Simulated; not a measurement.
# Static equation of state of glassy Na2MgSi3O8 (126 atoms)

Density of this cell: 2.53 g/cm³. The cell holds 126 atoms: 9 Mg, 18 Na, 72 O and 27 Si. Cell: a = 11.654 Å, b = 11.914 Å, c = 12.007 Å, α = 89.0°, β = 88.7°, γ = 88.3°. The starting structure: 126 atoms (9 Mg, 18 Na, 72 O, 27 Si) placed at random at 2.58 g/cm³, melted at 4500 K for 20 ps at fixed volume with the Morse and Coulomb pair potential with partial charges (Pedone, Malavasi, Menziani, Cormack and Segre, J. Phys. Chem. B 110, 11780 (2006)). Quenched from 4500 K to 300 K at 20 K/ps and fixed volume, held 20 ps at zero pressure.

Calculated with an electronic-structure code: Kohn-Sham DFT, PBE, PAW (set soft_2), plane waves; cutoff 420 eV, Γ point, fixed occupations. Cell and atoms were relaxed first, to V0 = 13.219 Å³ an atom at a residual P0 = 0.010 GPa. The cell was then scaled evenly, and the atoms were relaxed at each volume.

| volume (Å³/atom) | pressure (GPa) |
| --- | --- |
| 11.897 | ? |
| 12.426 | 3.333 |
| 12.823 | 1.548 |
| 13.616 | -1.447 |
| 14.013 | -2.678 |

**Question.** Fit the third-order Birch–Murnaghan equation to the rows given and extrapolate to the withheld row.

**Working.**

Take the Eulerian strain f = ½[(V0/V)^(2/3) − 1] and the normalised pressure F = (P − P0) / [3f(1 + 2f)^(5/2)]. The third-order Birch–Murnaghan equation is then the line F = B0 + (3/2)B0(B′ − 4) f, so u = f and v = F.

```
      u = f  v = F (GPa)
  0.0210564      47.4517
  0.0102568      47.5054
-0.00975660      52.3094
 -0.0190506      51.8237
```

With n = 4: mean u = 6.2649e-4, mean v = 49.7726, Σ(u − ū)² = 0.0010051, Σ(u − ū)(v − v̄) = -0.13595. Slope b = -0.13595 / 0.0010051 = -135.26; intercept a = v̄ − b ū = 49.857.

So B0 = a = 49.9 GPa and B′ = 4 + 2b/(3a) = 2.19. At the withheld volume f = 0.03638, F = a + b f = 44.94 GPa, and P = P0 + 3f(1 + 2f)^(5/2) F.

Prediction at 11.897: 5.856 GPa. The run gave 5.891 GPa, so the fit is low by 0.034 GPa (0.58 % of the value).

Among the rows given, the largest miss of the fit is at 14.013, by 0.032 GPa (0.37 % of the range of the table).

Limits: Static cells at zero temperature; the cell shape is held. The program notes that the SCF threshold of these relaxations is loose for the stress. The quench rate of 20 K/ps is many orders above laboratory rates, so the cell is likely richer in defects and strain than a real sample. The network of bonds at the start is that of the classical potential that made the cell, and needn't be the one that DFT or experiment would give. Only the Γ point is sampled, in a cell whose shortest periodic width is 12 Å.

Wall times in the study that this comes from, which may hold more runs than are used here (PBE, Na2MgSi3O8, 126 atoms, k-mesh 1×1×1, cutoff 420 eV), all on 4 threads of Arm Neoverse V1, shared host:

| run | runs | wall time |
| --- | --- | --- |
| SCF and DOS | 1 | 45 s |
| relaxation of atoms | 5 | 4.1 to 5.5 min each |

[Logs are printed without paths, hosts, clocks, repeated set-up lines and the standing remarks that a program may print on its own settings, such as how far it seeks lower states.]

[Hosts, paths, dates, database ids (printed as entryN), source tags and the programs' standing remarks are cut or masked in the printed files.]
